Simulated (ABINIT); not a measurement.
Two runs on LaWN3 (R3m).

Symmetry: R3m, No. 160, trigonal system. The conventional cell has a = 5.703 Å, b = 5.703 Å, c = 7.063 Å, α = 90.00°, β = 90.00°, γ = 120.00°. Nearest to La lie 12 N at 2.59 to 3.17 Å. Nearest to W lie 6 N at 1.89 to 2.19 Å. Nearest to N lie 2 W at 1.89 to 2.19 Å and 4 La at 2.59 to 3.17 Å. Farther neighbours and most contacts between anions are not listed.

```
La W N
1.0
     2.85127    1.64618    2.35421
    -2.85127    1.64618    2.35421
     0.00000   -3.29237    2.35421
La W N
1 1 3
Direct
  0.04542 0.04542 0.04542
  0.55081 0.55081 0.55081
  0.08692 0.59593 0.59593
  0.59593 0.59593 0.08692
  0.59593 0.08692 0.59593
```

The cell and positions are those that the Materials Project relaxed with its own functionals (PBE, PBE+U or r2SCAN), kept fixed. Spin-orbit coupling is left out unless a run names it.

The first (ABINIT, G0W0 on PBEsol, norm-conserving files, 2×2×2 mesh, 63 bands, screening to 106.1 eV, Godby-Needs plasmon pole) moved the gap on the mesh from 0.90 eV to 1.55 eV.

Question: What gap does the second give (ABINIT, evGW on PBEsol, norm-conserving files, 2×2×2 mesh, 63 bands, screening to 106.1 eV, Godby-Needs plasmon pole, carried to self-consistency)?

1.72 eV, that is +0.17 eV from the first. Updating W too weakens the screening and widens the gap further.

A denser mesh or path gives a starting gap of 0.68 eV: the GW mesh misses a band edge, so its gaps are not the fundamental one.

The 2×2×2 mesh is coarse for this cell, which bears on the long-range parts of exchange and screening.

Measured cost of this study's runs, whether or not they are used above (ABINIT, PBEsol, LaWN3, 5 atoms, cutoff 50 Ha), on shared hosts:

| run | k-mesh | bands | screening cutoff | frequencies | hardware | runs | wall time |
| --- | --- | --- | --- | --- | --- | --- | --- |
| SCF | 6×6×6 | – | – | – | 8 MPI ranks of Intel Xeon Platinum 8375C at 2.90GHz (Ice Lake) | 1 | 2.6 min |
| states at fixed density | 2×2×2 | 69 | – | – | 4 MPI ranks × 2 threads of Intel Xeon Platinum 8375C at 2.90GHz (Ice Lake) | 1 | 42 s |
| screening | 2×2×2 | 63 | 3.9 Ha | plasmon pole | 8 MPI ranks of Intel Xeon Platinum 8375C at 2.90GHz (Ice Lake) | 1 | 16 s |
| G0W0 self-energy | 2×2×2 | 63 | 3.9 Ha | plasmon pole | 8 MPI ranks of Intel Xeon Platinum 8375C at 2.90GHz (Ice Lake) | 1 | 7.2 s |
| screening, one cycle | 2×2×2 | 63 | 3.9 Ha | plasmon pole | 8 MPI ranks of Intel Xeon Platinum 8375C at 2.90GHz (Ice Lake) | 4 | 10 to 15 s each |
| evGW self-energy, one cycle | 2×2×2 | 63 | 3.9 Ha | plasmon pole | 8 MPI ranks of Intel Xeon Platinum 8375C at 2.90GHz (Ice Lake) | 2 | 22 to 25 s each |

Each time is that of one step. Some steps read the files of earlier runs, which need not all be listed here.

[Paths, hosts, dates, memory and timing lines, banners, echoed tables and standing remarks are left out of the program output.]

[Logs are printed without paths, hosts, clocks, repeated set-up lines and the standing remarks that a program may print on its own settings, such as how far it seeks lower states.]

[Runs of the session that timed out or met a known fault of the program may be left out.]

[Hosts, paths, dates, database ids (printed as entryN), source tags and the programs' standing remarks are cut or masked in the printed files.]

[G0W0 gaps are taken among the corrected bands and points alone; a level outside them can change the order at an edge.]

[Where the unnamed code stands beside ABINIT at settings called matched, ABINIT's density can come from a denser mesh and the files from another edition; pairs whose starting gaps differed by over 0.03 eV were left out, so agreement reads better than it is.]
